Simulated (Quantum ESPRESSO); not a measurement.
**Moments of EuH3Pd from a parallel start**

Does EuH3Pd keep a moment from a parallel start?

Method: PBE with U = 4.8 eV on Eu f (atomic projectors); plane waves with SSSP 1.3 efficiency PBE potentials, no spin-orbit coupling, in Quantum ESPRESSO 7.5.

## (1) Set-up

The structure is cubic, space group Pm-3m (No. 221). Conventional cell: a = 3.800 Å, b = 3.800 Å, c = 3.800 Å, α = 90.00°, β = 90.00°, γ = 90.00°. Nearest to Eu lie 12 H at 2.69 Å. Nearest to H lie 2 Pd at 1.90 Å and 4 Eu at 2.69 Å and 8 H at 2.69 Å. Pd has 6 H at 1.90 Å nearest. Farther neighbours are not listed.

As a file:

```cif
data_structure
_symmetry_space_group_name_H-M 'Pm-3m'
_symmetry_Int_Tables_number 221
_cell_length_a 3.8001
_cell_length_b 3.8001
_cell_length_c 3.8001
_cell_angle_alpha 90.000
_cell_angle_beta 90.000
_cell_angle_gamma 90.000
_cell_volume 54.88
loop_
_atom_site_label
_atom_site_type_symbol
_atom_site_symmetry_multiplicity
_atom_site_Wyckoff_symbol
_atom_site_fract_x
_atom_site_fract_y
_atom_site_fract_z
_atom_site_occupancy
Eu1 Eu 1 b 0.50000 0.50000 0.50000 1
H1 H 3 d 0.50000 0.00000 0.00000 1
Pd1 Pd 1 a 0.00000 0.00000 0.00000 1
```

The cell comes from the Crystallography Open Database.

## (2) Run 1 (ferro +)

The signs are those of the starting moments on the seeded atoms, the atoms that are given a moment.

pw.in reads:

```
&CONTROL
  calculation = 'scf'
  prefix = 'pwscf'
  outdir = './tmp'
  pseudo_dir = './pseudo'
  disk_io = 'nowf'
  tprnfor = .true.
  tstress = .true.
/
&SYSTEM
  ibrav = 0
  nat = 5
  ntyp = 3
  ecutwfc = 60
  ecutrho = 480
  nbnd = 31
  occupations = 'smearing'
  smearing = 'fd'
  degauss = 0.00734986
  nspin = 2
  starting_magnetization(1) = 0.4118
  starting_magnetization(2) = 0
  starting_magnetization(3) = 0
/
&ELECTRONS
  conv_thr = 1d-08
  electron_maxstep = 150
  mixing_beta = 0.3
/
ATOMIC_SPECIES
Eu    151.9640 Eu.paw.z_17.atompaw.wentzcovitch.v1.2.upf
H       1.0080 H.pbe-rrkjus_psl.1.0.0.UPF
Pd    106.4200 Pd_ONCV_PBE-1.0.oncvpsp.upf
CELL_PARAMETERS angstrom
   3.8001000000    0.0000000000    0.0000000000
   0.0000000000    3.8001000000    0.0000000000
   0.0000000000    0.0000000000    3.8001000000
ATOMIC_POSITIONS crystal
Eu      0.5000000000    0.5000000000    0.5000000000
H       0.5000000000    0.0000000000    0.0000000000
H       0.0000000000    0.5000000000    0.0000000000
H       0.0000000000    0.0000000000    0.5000000000
Pd      0.0000000000    0.0000000000    0.0000000000
K_POINTS automatic
8 8 8 0 0 0
HUBBARD {atomic}
U Eu-4f 4.8000
```

The run is started by

```
> OMP_NUM_THREADS=1 mpirun -n 2 pw.x -nk 2 -in pw.in > pw.out
```

Log:

```text
Program PWSCF v.7.5 starts

     file Eu.paw.z_17.atompaw.wentzcovitch.v1.2.upf: wavefunction(s)  6S 0P 5D 0D 4F 0F renormalized
     Message from routine setup:
     using ibrav=0 with symmetry is DISCOURAGED, use correct ibrav instead

     K-points division:     npool     =       2
     Subspace diagonalization in iterative solution of the eigenvalue problem:

     G-vector sticks info
     --------------------
     sticks:   dense  smooth     PW     G-vecs:    dense   smooth      PW
     Sum        1969     981    293                65795    23127    3887

     Using Slab Decomposition

     bravais-lattice index     =            0
     lattice parameter (alat)  =       7.1811  a.u.
     unit-cell volume          =     370.3238 (a.u.)^3
     number of atoms/cell      =            5
     number of atomic types    =            3
     number of electrons       =        38.00
     number of Kohn-Sham states=           31
     kinetic-energy cutoff     =      60.0000  Ry
     charge density cutoff     =     480.0000  Ry
     scf convergence threshold =      1.0E-08
     mixing beta               =       0.3000
     number of iterations used =            8  plain     mixing
     Exchange-correlation= PBE
                           (   1   4   3   4   0   0   0)
     Hubbard projectors: atomic
     Hubbard parameters of DFT+U (Dudarev formulation) in eV:
     U(Eu-4f) =  4.8000

     Internal variables: lda_plus_u =T, lda_plus_u_kind = 0

     Internal variables: orbital_resolved =F, hub_pot_fix =F, apply_U = F

     celldm(1)=   7.181148  celldm(2)=   0.000000  celldm(3)=   0.000000
     celldm(4)=   0.000000  celldm(5)=   0.000000  celldm(6)=   0.000000

     crystal axes: (cart. coord. in units of alat)
               a(1) = (   1.000000   0.000000   0.000000 )
               a(2) = (   0.000000   1.000000   0.000000 )
               a(3) = (   0.000000   0.000000   1.000000 )

     reciprocal axes: (cart. coord. in units 2 pi/alat)
               b(1) = (  1.000000  0.000000  0.000000 )
               b(2) = (  0.000000  1.000000  0.000000 )
               b(3) = (  0.000000  0.000000  1.000000 )

     PseudoPot. # 1 for Eu read from file:
     Eu.paw.z_17.atompaw.wentzcovitch.v1.2.upf
     Pseudo is Projector augmented-wave + core cor, Zval = 17.0
     Generated using ATOMPAW code
     Shape of augmentation charge: BESSEL
     Using radial grid of 1109 points,  8 beta functions with:
                l(1) =   0
                l(2) =   0
                l(3) =   1
                l(4) =   1
                l(5) =   2
                l(6) =   2
                l(7) =   3
                l(8) =   3
     Q(r) pseudized with 0 coefficients

     PseudoPot. # 2 for H  read from file:
     H.pbe-rrkjus_psl.1.0.0.UPF
     Pseudo is Ultrasoft, Zval =  1.0
     Generated using "atomic" code by A. Dal Corso  v.5.1
     Using radial grid of  929 points,  2 beta functions with:
                l(1) =   0
                l(2) =   0
     Q(r) pseudized with 0 coefficients

     PseudoPot. # 3 for Pd read from file:
     Pd_ONCV_PBE-1.0.oncvpsp.upf
     Pseudo is Norm-conserving, Zval = 18.0
     Generated using ONCVPSP code by D. R. Hamann
     Using radial grid of 1410 points,  6 beta functions with:
                l(1) =   0
                l(2) =   0
                l(3) =   1
                l(4) =   1
                l(5) =   2
                l(6) =   2

     atomic species   valence    mass     pseudopotential
     Eu               17.00   151.96400     Eu( 1.00)
     H                 1.00     1.00800     H ( 1.00)
     Pd               18.00   106.42000     Pd( 1.00)

     Starting magnetic structure
     atomic species   magnetization
     Eu              0.412
     H               0.000
     Pd              0.000

     48 Sym. Ops., with inversion, found

   Cartesian axes

     site n.     atom                  positions (alat units)
         1        Eu     tau(   1) = (   0.5000000   0.5000000   0.5000000  )
         2        H      tau(   2) = (   0.5000000   0.0000000   0.0000000  )
         3        H      tau(   3) = (   0.0000000   0.5000000   0.0000000  )
         4        H      tau(   4) = (   0.0000000   0.0000000   0.5000000  )
         5        Pd     tau(   5) = (   0.0000000   0.0000000   0.0000000  )

     number of k points=    35  Fermi-Dirac smearing, width (Ry)=  0.0073
                       cart. coord. in units 2pi/alat
        k(    1) = (   0.0000000   0.0000000   0.0000000), wk =   0.0019531
        k(    2) = (   0.0000000   0.0000000   0.1250000), wk =   0.0117188
        k(    3) = (   0.0000000   0.0000000   0.2500000), wk =   0.0117188
        k(    4) = (   0.0000000   0.0000000   0.3750000), wk =   0.0117188
        k(    5) = (   0.0000000   0.0000000  -0.5000000), wk =   0.0058594
        [... 30 further k-points ...]

     Dense  grid:    65795 G-vectors     FFT dimensions: (  54,  54,  54)

     Smooth grid:    23127 G-vectors     FFT dimensions: (  36,  36,  36)

     Generating pointlists ...
     new r_m :   0.2917 (alat units)  2.0946 (a.u.) for type    1
     new r_m :   0.2063 (alat units)  1.4811 (a.u.) for type    2
     new r_m :   0.2063 (alat units)  1.4811 (a.u.) for type    3

     Initial potential from superposition of free atoms

     starting charge      37.9949, renormalised to      38.0000

     STARTING HUBBARD OCCUPATIONS:

     =================== HUBBARD OCCUPATIONS ===================
     ------------------------ ATOM    1 ------------------------
     Tr[ns(  1)] (up, down, total) =   6.00000  0.00000  6.00000
     Atomic magnetic moment for atom   1 =   6.00000
     [... lines left out ...]
     Number of occupied Hubbard levels =    6.0000

     Atomic wfc used for Hubbard projectors are NOT orthogonalized

     Starting wfcs are   45 randomized atomic wfcs
     Checking if some PAW data can be deallocated...

     Self-consistent Calculation

     iteration #  1     ecut=    60.00 Ry     beta= 0.30
     Davidson diagonalization with overlap
     ethr =  1.00E-02,  avg # of iterations =  5.7

     =================== HUBBARD OCCUPATIONS ===================
     ------------------------ ATOM    1 ------------------------
     Tr[ns(  1)] (up, down, total) =   6.99503  0.01718  7.01220
     Atomic magnetic moment for atom   1 =   6.97785
     [... lines left out ...]
     Number of occupied Hubbard levels =    7.0122

     total energy              =    -899.25148221 Ry
     estimated scf accuracy    <       0.55373138 Ry

     total magnetization       =     7.22 Bohr mag/cell
     absolute magnetization    =     7.31 Bohr mag/cell

     iteration #  2     ecut=    60.00 Ry     beta= 0.30
     Davidson diagonalization with overlap
     ethr =  1.46E-03,  avg # of iterations =  2.2

     total energy              =    -899.37016135 Ry
     estimated scf accuracy    <       0.12451098 Ry

     total magnetization       =     7.20 Bohr mag/cell
     absolute magnetization    =     7.30 Bohr mag/cell

     iteration #  3     ecut=    60.00 Ry     beta= 0.30
     Davidson diagonalization with overlap
     ethr =  3.28E-04,  avg # of iterations =  3.3

     total energy              =    -899.39485666 Ry
     estimated scf accuracy    <       0.03697005 Ry

     total magnetization       =     7.07 Bohr mag/cell
     absolute magnetization    =     7.19 Bohr mag/cell

     [... further iterations left out ...]

     iteration # 10     ecut=    60.00 Ry     beta= 0.30
     Davidson diagonalization with overlap
     ethr =  7.58E-09,  avg # of iterations =  2.5

     total energy              =    -899.41138815 Ry
     estimated scf accuracy    <       0.00000018 Ry

     total magnetization       =     7.07 Bohr mag/cell
     absolute magnetization    =     7.15 Bohr mag/cell

     iteration # 11     ecut=    60.00 Ry     beta= 0.30
     Davidson diagonalization with overlap
     ethr =  4.62E-10,  avg # of iterations =  3.2

     total energy              =    -899.41138831 Ry
     estimated scf accuracy    <       0.00000022 Ry

     total magnetization       =     7.07 Bohr mag/cell
     absolute magnetization    =     7.15 Bohr mag/cell

     iteration # 12     ecut=    60.00 Ry     beta= 0.30
     Davidson diagonalization with overlap
     ethr =  4.62E-10,  avg # of iterations =  2.0

     total energy              =    -899.41138833 Ry
     estimated scf accuracy    <       0.00000002 Ry

     total magnetization       =     7.07 Bohr mag/cell
     absolute magnetization    =     7.15 Bohr mag/cell

     iteration # 13     ecut=    60.00 Ry     beta= 0.30
     Davidson diagonalization with overlap
     ethr =  5.02E-11,  avg # of iterations =  2.7

     Magnetic moment per site  (integrated on atomic sphere of radius R)
     atom   1 (R=0.292)  charge= 14.1244  magn=  6.7627
     atom   2 (R=0.206)  charge=  1.0470  magn= -0.0088
     atom   3 (R=0.206)  charge=  1.0470  magn= -0.0088
     atom   4 (R=0.206)  charge=  1.0470  magn= -0.0088
     atom   5 (R=0.206)  charge= 13.3672  magn=  0.0033

     End of self-consistent calculation

     =================== HUBBARD OCCUPATIONS ===================
     ------------------------ ATOM    1 ------------------------
     Tr[ns(  1)] (up, down, total) =   6.91371  0.01524  6.92895
     Atomic magnetic moment for atom   1 =   6.89846
     [... lines left out ...]
     Number of occupied Hubbard levels =    6.9290

     [... lines left out ...]
     the Fermi energy is    13.4195 ev

!    total energy              =    -899.41138834 Ry
     estimated scf accuracy    <          2.5E-09 Ry
     smearing contrib. (-TS)   =      -0.00311046 Ry
     internal energy E=F+TS    =    -899.40827787 Ry

     The total energy is F=E-TS. E is the sum of the following terms:
     one-electron contribution =    -190.36037358 Ry
     hartree contribution      =     118.04403104 Ry
     xc contribution           =     -48.43079708 Ry
     ewald contribution        =    -321.93083837 Ry
     Hubbard energy            =       0.01770728 Ry
     one-center paw contrib.   =    -456.74800717 Ry

     total magnetization       =     7.07 Bohr mag/cell
     absolute magnetization    =     7.15 Bohr mag/cell

     convergence has been achieved in  13 iterations

     Forces acting on atoms (cartesian axes, Ry/au):

     atom    1 type  1   force =     0.00000000    0.00000000    0.00000000
     atom    2 type  2   force =     0.00000000    0.00000000    0.00000000
     atom    3 type  2   force =     0.00000000    0.00000000    0.00000000
     atom    4 type  2   force =     0.00000000    0.00000000    0.00000000
     atom    5 type  3   force =     0.00000000    0.00000000    0.00000000

     Total force =     0.000000     Total SCF correction =     0.000000

     Computing stress (Cartesian axis) and pressure

          total   stress  (Ry/bohr**3)                   (kbar)     P=       15.78
   0.00010727   0.00000000   0.00000000           15.78        0.00        0.00
   0.00000000   0.00010727   0.00000000            0.00       15.78        0.00
   0.00000000   0.00000000   0.00010727            0.00        0.00       15.78

=------------------------------------------------------------------------------=
   JOB DONE.
=------------------------------------------------------------------------------=
```

The job ended after 1.9 min (2 MPI ranks of Arm Neoverse V1, shared host; peak memory 0.88 GiB; 3.7 min of CPU time).

Spin moment in the atom's sphere by atom:

```
atom  spin moment in the atom's sphere (μB)
 Eu1                                   6.76
  H2                                  -0.01
  H3                                  -0.01
  H4                                  -0.01
 Pd5                                   0.00
```

Numbers from this step:

| Property | Result |
| --- | --- |
| smearing term TS | 0.04232 eV |
| pressure | 1.578 GPa |
| magnetization | 7.066 μB |
| absolute magnetization | 7.152 μB |
| final state | ferromagnetic |

Spin density in the ac plane at fractional y = 0.000, with atoms of H and Pd within 0.2 Å of it.

Values in units of 1e-2 e/Å³, 14 rows by 14 columns, each cell a mean:
```
 1.0  0.7  1.8  0.6 -0.1 -0.7 -1.8 -2.2 -1.2 -0.4  0.2  1.2  1.7  0.3
 3.9  0.0 -0.2  0.1  0.0 -0.2 -0.5 -0.6 -0.4 -0.1  0.1  0.0 -0.5  1.7
 1.9  0.4  0.0  0.2  0.2  0.2  0.1  0.1  0.1  0.2  0.2  0.1  0.0  1.2
 0.3  0.1  0.1  0.3  0.4  0.5  0.5  0.5  0.5  0.4  0.4  0.2  0.1  0.2
-0.5 -0.3  0.1  0.3  0.5  0.7  0.8  0.8  0.7  0.6  0.4  0.2 -0.1 -0.4
-1.5 -0.8 -0.1  0.3  0.6  0.8  0.9  1.0  0.9  0.7  0.5  0.1 -0.4 -1.2
-3.2 -1.3 -0.2  0.3  0.6  0.9  1.0  1.1  1.0  0.8  0.5  0.1 -0.6 -2.2
-2.4 -1.1 -0.2  0.3  0.6  0.9  1.0  1.0  0.9  0.8  0.5  0.1 -0.5 -1.8
-0.9 -0.5  0.0  0.3  0.6  0.8  0.9  0.9  0.8  0.7  0.5  0.2 -0.2 -0.7
-0.1 -0.1  0.1  0.3  0.5  0.6  0.6  0.6  0.6  0.5  0.4  0.2  0.0 -0.1
 0.9  0.3  0.1  0.2  0.3  0.3  0.3  0.3  0.3  0.3  0.3  0.2  0.1  0.6
 3.3  0.4 -0.2  0.1  0.1  0.0 -0.2 -0.2 -0.1  0.1  0.1  0.0 -0.2  1.8
 2.7 -0.3  0.4  0.3 -0.1 -0.5 -1.1 -1.3 -0.8 -0.3  0.1  0.4  0.0  0.7
 0.2  2.7  3.3  0.9 -0.1 -0.9 -2.4 -3.2 -1.5 -0.5  0.3  1.9  3.9  1.0
```
Columns run along a (3.8 Å), rows up along c (3.8 Å). Atoms in or near the plane, at fractional coordinates: H at (0.50, 0.00), H at (0.00, 0.50), Pd at (0.00, 0.00).

Valence density in the ac plane at fractional y = 0.000, with atoms of H and Pd within 0.2 Å of it. It is the smooth field of the valence electrons, not physical close to the nuclei.

Ten even steps from '_' (0 e/Å³) to '@' (10 e/Å³), each cell a mean:
```
%%@@==..______..______::##@@
%%**::________________..==##
::..____________________..::
____________________________
____________________________
____________________________
..________________________..
..__________________________
____________________________
____________________________
..________________________..
++--..__________________::==
@@%%--________________..**@@
##@@++..____....______::%%%%
```
Columns run along a (3.8 Å), rows up along c (3.8 Å). Atoms in or near the plane, at fractional coordinates: H at (0.50, 0.00), H at (0.00, 0.50), Pd at (0.00, 0.00).

[end of part 1 of 2]

[Logs and program files are shortened in this print: banners, set-up blocks, solver, clock and traceback lines can be left out without a mark of their own.]

[Logs are printed without paths, hosts, clocks, repeated set-up lines and the standing remarks that a program may print on its own settings, such as how far it seeks lower states.]

[Hosts, paths, dates, database ids (printed as entryN), source tags and the programs' standing remarks are cut or masked in the printed files.]

[Where a cell is said to come from a database of computed structures, the database is the Materials Project.]
